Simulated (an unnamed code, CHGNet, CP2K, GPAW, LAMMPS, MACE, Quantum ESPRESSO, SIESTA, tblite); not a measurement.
**Free surface of ionic liquid ethylammonium methanesulfonate at 400 K (95 atoms) in GPAW**

Aim: run free surface of ionic liquid ethylammonium methanesulfonate at 400 K (95 atoms) in GPAW and see how near its forces come to a plane-wave reference.

Main program and level: GPAW 26.7.0; the method is named at each step.

## Step 1: Set-up

The cell holds 95 atoms: 15 C, 5 N, 55 H, 5 S and 15 O. Cell: a = 8.964 Å, b = 8.964 Å, c = 21.783 Å, α = 90.0°, β = 90.0°, γ = 90.0°. 5 ethylammonium, 5 methanesulfonate placed at random, at 1.24 g/cm³, as a film with 10 Å of vacuum; overlaps pushed apart, then 10 ps at 440 K with MMFF94 bonds, angles, torsions, charges and radii (Halgren, J. Comput. Chem. 17, 490 (1996)) in harmonic and 12-6 forms; charges of ions scaled by 0.8. Snapshot after 30 ps at 400 K and fixed volume. Vacuum lies along c.

The yardstick, on the same geometry:

```
method                                           : Kohn-Sham DFT, PBE, SSSP efficiency 1.3.0 pseudopotentials, plane waves (Quantum ESPRESSO 7.5); sssp-pbe-1.3.0-efficiency, cutoffs 60/480 Ry, Γ point
r.m.s. force component                           : 1.21 eV/Å
longest force                                    : 6.85 eV/Å
gap (highest filled to lowest empty level) : 4.425 eV
time                                             : 4.5 min on 4 MPI ranks of Arm Neoverse V2, shared host
CPU time                                         : 18 min
```

## Step 2: PBE, LCAO dzp, h 0.18 Å

Method: Kohn-Sham DFT, PBE, PAW, atomic orbitals (dzp).

The input, run.py:

```python
import numpy as np
from ase.io import read
from gpaw import GPAW, FermiDirac

atoms = read("structure.xyz")
atoms.calc = GPAW(
    mode="lcao",
    basis="dzp",
    h=0.18,
    xc="PBE",
    kpts={"size": (1, 1, 1), "gamma": True},
    occupations=FermiDirac(0.05),
    maxiter=200,
    symmetry={"point_group": False},
    txt="gpaw.txt",
)
energy = atoms.get_potential_energy(force_consistent=True)
forces = atoms.get_forces()
print(f"energy {energy:.6f} eV")
print("forces (eV/A)")
for i, (a, f) in enumerate(zip(atoms, forces)):
    print(f"{i:4d} {a.symbol:2s} {f[0]:10.5f} {f[1]:10.5f} {f[2]:10.5f}")
print(f"Fermi level {atoms.calc.get_fermi_level():.4f} eV")
for k in range(len(atoms.calc.get_ibz_k_points())):
    for s in range(atoms.calc.get_number_of_spins()):
        e = atoms.calc.get_eigenvalues(kpt=k, spin=s)
        n = np.searchsorted(e, atoms.calc.get_fermi_level())
        print(f"k {k} spin {s} levels about the Fermi level:", np.round(e[max(n - 6, 0):n], 4).tolist(), "|", np.round(e[n:n + 6], 4).tolist())
```

The input, structure.xyz:

```xyz
95
Lattice="8.96413 0.00000 0.00000 0.00000 8.96413 0.00000 0.00000 0.00000 21.78341" Properties=species:S:1:pos:R:3 pbc="T T T"
C 8.38406 0.03828 19.27614
C 7.30514 8.79928 20.34331
N 7.75155 0.41136 21.63899
H 0.27081 8.48204 19.63208
H 8.01797 8.54040 18.38346
H 8.66078 1.14158 19.19358
H 7.10111 7.76957 20.64239
H 6.31702 0.26606 20.12787
H 8.74854 0.27690 0.04945
H 7.22097 0.05378 0.65023
H 7.59647 1.41302 21.57952
C 4.22479 4.39879 0.14007
C 3.73804 3.09442 0.76569
N 2.40965 3.23847 1.30548
H 5.10319 4.19745 21.30875
H 3.38790 4.73898 21.32857
H 4.40578 5.13842 1.00552
H 4.32062 2.90554 1.66273
H 3.77829 2.31095 21.71414
H 1.77454 3.84131 0.71733
H 2.34331 3.69878 2.24434
H 1.86606 2.37173 1.34447
C 5.53347 2.95745 8.65498
C 5.69536 2.43018 7.26520
N 4.93036 3.33448 6.33069
H 5.87070 3.96833 8.69572
H 4.50905 2.96031 9.10525
H 6.15540 2.31848 9.24118
H 5.42724 1.45291 7.27653
H 6.77912 2.53515 6.97461
H 3.89339 3.15008 6.42022
H 5.10937 3.19580 5.28705
H 5.10821 4.33909 6.61497
C 6.13415 6.62853 2.50988
C 5.28202 6.05742 3.61779
N 4.48162 7.24642 4.20703
H 6.98126 7.24338 2.76780
H 6.66384 5.86649 2.04590
H 5.60339 7.12290 1.69562
H 5.88244 5.72216 4.49610
H 4.58838 5.29457 3.27993
H 3.95372 6.98503 5.12368
H 3.83979 7.66612 3.50234
H 5.21632 7.94589 4.52049
C 1.94934 0.10506 6.89184
C 1.26547 0.51499 5.51403
N 0.59396 8.28976 5.02914
H 2.64971 8.26439 6.67879
H 2.45124 0.84810 7.41703
H 1.16767 8.66840 7.55993
H 1.95248 0.86181 4.87665
H 0.46703 1.29917 5.64299
H 0.16682 8.58531 4.13798
H 8.71502 8.10286 5.57220
H 1.15700 7.38098 4.91957
C 1.42799 7.05065 0.61516
[... 35 atom lines left out ...]
O 4.77026 7.54511 7.41507
H 6.41984 7.08955 9.80057
H 7.89847 7.22634 8.85605
H 6.74389 8.54470 9.00395
```

Launch:

```console
> OMP_NUM_THREADS=1 python run.py > output.txt
```

The program printed:

```text
energy -478.653614 eV
forces (eV/A)
   0 C    -1.34503    1.72040    1.31091
   1 C     0.24449   -0.02376    0.67378
   2 N    -0.76426   -0.42048   -0.80436
   3 H     1.77854   -0.99846    0.36017
   4 H    -0.20922   -0.28102   -1.50706
   5 H    -0.40384   -0.83399   -0.25961
   6 H     0.11384   -1.20642   -0.64810
   7 H    -0.27028    0.46181   -0.33924
   8 H     1.07324    0.02744    0.14504
   9 H    -0.51848   -0.14743    0.94994
  10 H     0.03705    1.82683    0.00900
  11 C    -0.40620    0.17398    2.00640
  12 C     1.09335   -0.15199   -1.26816
  13 N    -2.05014    1.36806   -0.43828
  14 H     0.66299    0.28895   -0.12100
  15 H    -0.56491    0.75923   -0.90006
  16 H     0.11708   -0.49112   -1.25218
  17 H     1.11696   -1.01161    0.26549
  18 H    -0.20632    0.20185    1.23025
  19 H    -0.08939    0.03669   -0.70970
  20 H     0.33935   -0.08815    0.61215
  21 H    -0.10480   -1.34276    0.05163
  22 C    -1.14415   -0.18588    0.21607
  23 C     1.57677    4.61643   -0.66259
[...]
87 C    -1.00310    0.81790   -0.93160
  88 S     0.50828    3.01979    3.13642
  89 O     2.06476    1.57274   -2.42815
  90 O     0.37294   -5.10747   -0.47970
  91 O    -3.01561    0.91849   -0.10860
  92 H    -0.80586   -1.13498    0.78819
  93 H     2.01189   -0.50526    0.00320
  94 H     0.10936    0.54574   -0.34203
Fermi level -1.3484 eV
k 0 spin 0 levels about the Fermi level: [-3.4771, -3.3868, -3.3584, -2.7012, -2.649, -2.5481] | [2.596, 2.9884, 3.492, 3.668, 3.7827, 3.8572]
```

gpaw.txt:

```text
Input parameters:
  mode=LCAO(),
  basis={'default': 'dzp'},
  h=0.18,
  kpts=MonkhorstPack(size=(1, 1, 1), gamma=True),
  maxiter=200,
  occupations=Occupations(name='fermi-dirac', width=0.05, fixmagmom=False),
  symmetry=Symmetry(point_group=False),
  xc=XC(name='PBE')
Unit cell  # Å
| periodic |        x |        y |         z |   lengths |    angles |
|----------|----------|----------|-----------|-----------|-----------|
|      yes | 8.964130 | 0.000000 |  0.000000 |  8.964130 | 90.000000 |
|      yes | 0.000000 | 8.964130 |  0.000000 |  8.964130 | 90.000000 |
|      yes | 0.000000 | 0.000000 | 21.783410 | 21.783410 | 90.000000 |
Number of symmetries: 1
Symmetry operations  # r_c * U_cc + t_c -> r_c
|   | kind |            matrix            |
|---|------|------------------------------|
| 0 |  E   |  1, 0, 0,  0, 1, 0,  0, 0, 1 |
BZ-sampling:
  Number of BZ points: 1
  Number of IBZ points: 1
  Monkhorst-Pack size: [1, 1, 1]
  Monkhorst-Pack shift: [0, 0, 0]
[... lines left out ...]
eigensolver:
density mixing:
  MSR1-Mixer
occupation numbers:
  Fermi-Dirac:
    width: 0.0500  # eV
FastPoissonSolver using
    Stencil: 6*3+1=19 point O(h^6) finite-difference Laplacian
xc functional:
  name: PBE with 2 nearest neighbor stencil
interpolation: tri-quintic # 5. degree polynomial
convergence criteria:
- Maximum [total energy] change in last 3 cyles: 0.0005 eV / valence electron
- Maximum integral of absolute [dens]ity change: 0.0001 electrons / valence electron
- Maximum integral of absolute [eigenst]ate change: 4e-08 eV^2 / valence electron
maximum number of iterations: 200
SCF iterations
|iter     |      energy | eigst |  dens |
|---------|-------------|-------|-------|
|iter:   1| -510.236936 |      c|       |
|iter:   2| -503.105662 |      c| -0.73 |
|iter:   3| -478.889656 |      c| -0.77 |
|iter:   4| -478.696374 |      c| -1.38 |
|iter:   5| -478.657130 |      c| -1.78 |
|iter:   6| -478.653869c|      c| -2.62 |
|iter:   7| -478.653628c|      c| -2.97 |
|iter:   8| -478.653615c|      c| -3.40 |
|iter:   9| -478.653614c|      c| -3.86 |
|iter:  10| -478.653614c|      c| -4.45c|
Converged in 10 steps
Energy contributions relative to reference atoms: (reference = -108410.872181)
Energy contributions:
  Kinetic:         445.046343
  Coulomb:        -433.949551
  Zero:              2.836230
  External:          0.000000
  Xc:             -492.586636
  Entropy:          -0.000000
  Spinorbit:         0.000000
  ----------------------------
  Free energy:    -478.653614
  Extrapolated:   -478.653614
dipole moment: (-35.535666, -7.324162, 14.492029)  # |e|*Ang
Fermi level: -1.348
Eigenvalues  # (at kpt = [0.000, 0.000, 0.000])
| band index |      eig [eV] | occ [0-2] |
|------------|---------------|-----------|
|          0 |       -26.121 |     2.000 |
|        ... |               |           |
|        122 |        -3.638 |     2.000 |
|        123 |        -3.566 |     2.000 |
[...]
|        137 |         4.079 |     0.000 |
|        ... |               |           |
|        159 |         5.717 |     0.000 |
Gap: 5.144 eV
Transition (v -> c):
  (s=0, k=0, n=129, [0.00, 0.00, 0.00]) -> (s=0, k=0, n=130, [0.00, 0.00, 0.00])
No difference between direct/indirect transitions
```

Hardware: 1 thread of Arm Neoverse V2, shared host.

Banners, paths, timers and routine set-up lines are dropped from the logs unmarked, and long logs keep their key lines alone; longer cuts are marked.

Numbers from this run, and their distance from the reference:

| Quantity | Value |
| --- | --- |
| r.m.s. force component | 1.58 eV/Å |
| r.m.s. difference of force components | 537.2 meV/Å |
| longest difference of force vectors | 2188 meV/Å |
| force difference over r.m.s. force | 44.4 % |
| slope of forces against the reference's | 1.254 |
| correlation of force components | 0.9604 |
| gap (highest filled to lowest empty level) | 5.144 eV |
| gap difference | 0.7187 eV |

This run lies far from the reference in forces at the same functional.

Length of the force difference by element (eV/Å):

```csv
element,atoms,mean,most
C,15,0.48,0.78
H,55,0.58,0.93
N,5,0.50,0.52
O,15,1.9,2.2
S,5,0.91,1.0
```

Levels nearest the highest filled one (eV from it): -0.93, -0.84, -0.81, -0.15, -0.10, 0.00, 5.14, 5.54, 6.04, 6.22, 6.33, 6.41.

Local excerpt of 10 atoms (numbers count through the whole input) about S73, which bears the longest force; x, y, z are measured from there.

| atom | x | y | z | distance (Å) | bonds | Fx | Fy | Fz (eV/Å) |
| --- | --- | --- | --- | --- | --- | --- | --- | --- |
| S73 | 0.00 | 0.00 | 0.00 | 0.00 | 4 | -5.31 | -5.10 | 2.27 |
| O76 | 0.35 | 1.35 | 0.24 | 1.42 | 1 | 2.35 | 5.59 | 1.07 |
| O75 | 0.11 | -0.43 | -1.37 | 1.44 | 1 | 0.76 | -0.67 | -3.63 |
| O74 | 0.44 | -1.05 | 0.95 | 1.48 | 1 | 1.30 | -0.54 | 0.99 |
| C72 | -1.82 | -0.01 | 0.35 | 1.85 | 4 | 0.64 | -2.09 | -0.49 |
| H77 | -2.16 | 0.68 | -0.37 | 2.30 | 1 | -1.10 | 1.62 | -0.90 |
| H79 | -2.03 | 0.24 | 1.39 | 2.47 | 1 | -0.03 | 0.55 | 0.61 |
| H78 | -2.37 | -0.99 | 0.11 | 2.57 | 1 | 0.98 | 0.61 | 0.18 |
| H31 | 2.06 | -1.45 | 1.31 | 2.84 | 1 | -0.24 | 0.48 | -0.04 |
| H55 | -0.67 | 2.78 | -0.19 | 2.87 | 1 | -0.05 | 0.73 | 0.21 |

Atoms are counted from 1 here, from 0 in the log.

Forces lie 44 % from the reference's.

## Step 3: PBE, LCAO szp(dzp), h 0.18 Å

Method: Kohn-Sham DFT, PBE, PAW, atomic orbitals (szp(dzp)).

run.py, as its differences from that of step 2:

```diff
@@ -7,3 +7,3 @@
     mode="lcao",
-    basis="dzp",
+    basis="szp(dzp)",
     h=0.18,
```

structure.xyz is that of step 2.

The program printed:

```text
energy -413.671315 eV
forces (eV/A)
   0 C    -1.82068    2.23537    1.79556
   1 C     1.24319    0.48098    0.07035
   2 N    -1.02421   -1.57138   -2.17445
   3 H     3.22233   -2.01974    1.17527
   4 H    -1.00353   -1.24930   -3.06954
   5 H    -0.07928    0.92324   -0.20302
   6 H    -0.14026   -3.04572   -0.02579
   7 H    -1.81388    1.17542   -0.60930
   8 H     3.93662   -0.29007    0.86732
   9 H    -1.84970   -0.88003    3.16756
  10 H    -0.30538    4.98054   -0.48129
  11 C    -0.56402   -0.04645    2.70155
  12 C     0.93271    0.24040   -1.86701
  13 N    -0.12262    1.24375   -0.95035
  14 H     2.38634   -0.16425   -1.23666
  15 H    -2.10497    1.21340   -1.79802
  16 H     0.35185    0.45767    0.04656
  17 H     2.22947   -1.19165    2.04472
  18 H    -0.21262   -0.78984   -0.03015
  19 H    -1.92038    1.51486   -2.44125
  20 H    -0.03288    1.20150    3.37616
  21 H    -1.55426   -3.78707   -0.00984
  22 C    -1.53536   -0.52529   -0.77617
  23 C     1.09865    5.61652   -0.59501
[...]
87 C    -1.36050    0.30399   -1.44942
  88 S    -1.12378    2.82027    0.48961
  89 O     2.69716    1.93024   -2.64738
  90 O     0.44712   -6.19164   -0.32092
  91 O    -3.18254    1.12654    0.11937
  92 H    -1.51600   -1.65717    2.58684
  93 H     4.01233   -0.88763    0.00942
  94 H    -0.11214    2.33301   -0.08539
Fermi level -0.6966 eV
k 0 spin 0 levels about the Fermi level: [-3.237, -3.0831, -2.9213, -2.2655, -2.0603, -1.9089] | [2.5894, 3.3106, 3.6341, 3.7251, 3.9097, 4.0098]
```

gpaw.txt:

```text
Input parameters:
  mode=LCAO(),
  basis={'default': 'szp(dzp)'},
  h=0.18,
  kpts=MonkhorstPack(size=(1, 1, 1), gamma=True),
  maxiter=200,
  occupations=Occupations(name='fermi-dirac', width=0.05, fixmagmom=False),
  symmetry=Symmetry(point_group=False),
  xc=XC(name='PBE')
Unit cell  # Å
| periodic |        x |        y |         z |   lengths |    angles |
[... lines left out ...]
  Fermi-Dirac:
[... lines left out ...]
convergence criteria:
- Maximum [total energy] change in last 3 cyles: 0.0005 eV / valence electron
[... lines left out ...]
Converged in 10 steps
[... lines left out ...]
  Free energy:    -413.671315
  Extrapolated:   -413.671315
dipole moment: (-34.071088, -6.655938, 13.365403)  # |e|*Ang
Fermi level: -0.697
Eigenvalues  # (at kpt = [0.000, 0.000, 0.000])
| band index |      eig [eV] | occ [0-2] |
|------------|---------------|-----------|
|          0 |       -26.416 |     2.000 |
|        ... |               |           |
|        122 |        -3.343 |     2.000 |
|        123 |        -3.266 |     2.000 |
[...]
|        137 |         4.146 |     0.000 |
|        ... |               |           |
|        159 |         6.077 |     0.000 |
Gap: 4.498 eV
Transition (v -> c):
  (s=0, k=0, n=129, [0.00, 0.00, 0.00]) -> (s=0, k=0, n=130, [0.00, 0.00, 0.00])
No difference between direct/indirect transitions
```

Against the reference:

- r.m.s. force component: 2.141 eV/Å
- r.m.s. difference of force components: 1487 meV/Å
- longest difference of force vectors: 3957 meV/Å
- force difference over r.m.s. force: 122.9 %
- slope of forces against the reference's: 1.309
- correlation of force components: 0.7401
- gap (highest filled to lowest empty level): 4.498 eV
- gap difference: 0.0729 eV

This is a coarse setting, run to see what it loses.

Against the first run (44 %), the force difference from the reference is 123 %, with 580 basis functions against 795: the smaller basis costs accuracy.

## Step 4: PBE, LCAO sz(dzp), h 0.18 Å

Method: Kohn-Sham DFT, PBE, PAW, atomic orbitals (sz(dzp)).

run.py, as its differences from that of step 3:

```diff
@@ -7,3 +7,3 @@
     mode="lcao",
-    basis="szp(dzp)",
+    basis="sz(dzp)",
     h=0.18,
```

structure.xyz is that of step 3.

The program printed:

```text
energy -326.425961 eV
forces (eV/A)
   0 C    -2.40001    2.57359    2.18756
   1 C     1.75983    0.85803   -0.00052
   2 N    -0.99551   -1.92369   -2.43481
   3 H     4.25659   -2.56069    1.38860
   4 H    -1.24378   -1.64122   -4.03446
   5 H     0.12632    1.54305   -0.36462
[...]
92 H    -1.76478   -1.96317    3.32415
  93 H     4.94812   -1.05495    0.11319
  94 H    -0.11453    3.05618    0.06309
Fermi level -0.2011 eV
k 0 spin 0 levels about the Fermi level: [-2.546, -2.2815, -2.1018, -1.8852, -1.6681, -1.5115] | [2.6221, 3.0512, 3.1517, 3.4006, 3.7037, 3.7933]
```

gpaw.txt:

```text
Input parameters:
  mode=LCAO(),
  basis={'default': 'sz(dzp)'},
  h=0.18,
  kpts=MonkhorstPack(size=(1, 1, 1), gamma=True),
  maxiter=200,
  occupations=Occupations(name='fermi-dirac', width=0.05, fixmagmom=False),
[... lines left out ...]
  Fermi-Dirac:
[... lines left out ...]
convergence criteria:
- Maximum [total energy] change in last 3 cyles: 0.0005 eV / valence electron
[... lines left out ...]
Converged in 10 steps
[... lines left out ...]
  Free energy:    -326.425961
[... lines left out ...]
Fermi level: -0.201
[... lines left out ...]
|        ... |               |           |
|        159 |         6.671 |     0.000 |
Gap: 4.134 eV
Transition (v -> c):
  (s=0, k=0, n=129, [0.00, 0.00, 0.00]) -> (s=0, k=0, n=130, [0.00, 0.00, 0.00])
No difference between direct/indirect transitions
```

Numbers from this run, and their distance from the reference:

- r.m.s. force component: 4.569 eV/Å
- r.m.s. difference of force components: 3868 meV/Å
- longest difference of force vectors: 16070 meV/Å
- force difference over r.m.s. force: 319.7 %
- slope of forces against the reference's: 2.519
- correlation of force components: 0.6672
- gap (highest filled to lowest empty level): 4.134 eV
- gap difference: -0.2918 eV

This is a coarse setting, run to see what it loses.

Against the first run (44 %), the force difference from the reference is 320 %, with 215 basis functions against 795: the smaller basis costs accuracy.

The difference per atom is largest on O (15 eV/Å on average, against 3.9 on H).

[end of part 1 of 2]

[Also dropped from logs without a mark: logging warnings of Python, and SIESTA's first energy breakdown and zero terms.]

[Logs are printed without paths, hosts, clocks, repeated set-up lines and the standing remarks that a program may print on its own settings, such as how far it seeks lower states.]

[Hosts, paths, dates, database ids (printed as entryN), source tags and the programs' standing remarks are cut or masked in the printed files.]

[The MMFF94 radii named for the starting cell were scaled by 0.96; in molecules described by MMFF94, hydrogen bound to N, O or S took a small fixed 12-6 site in their place.]
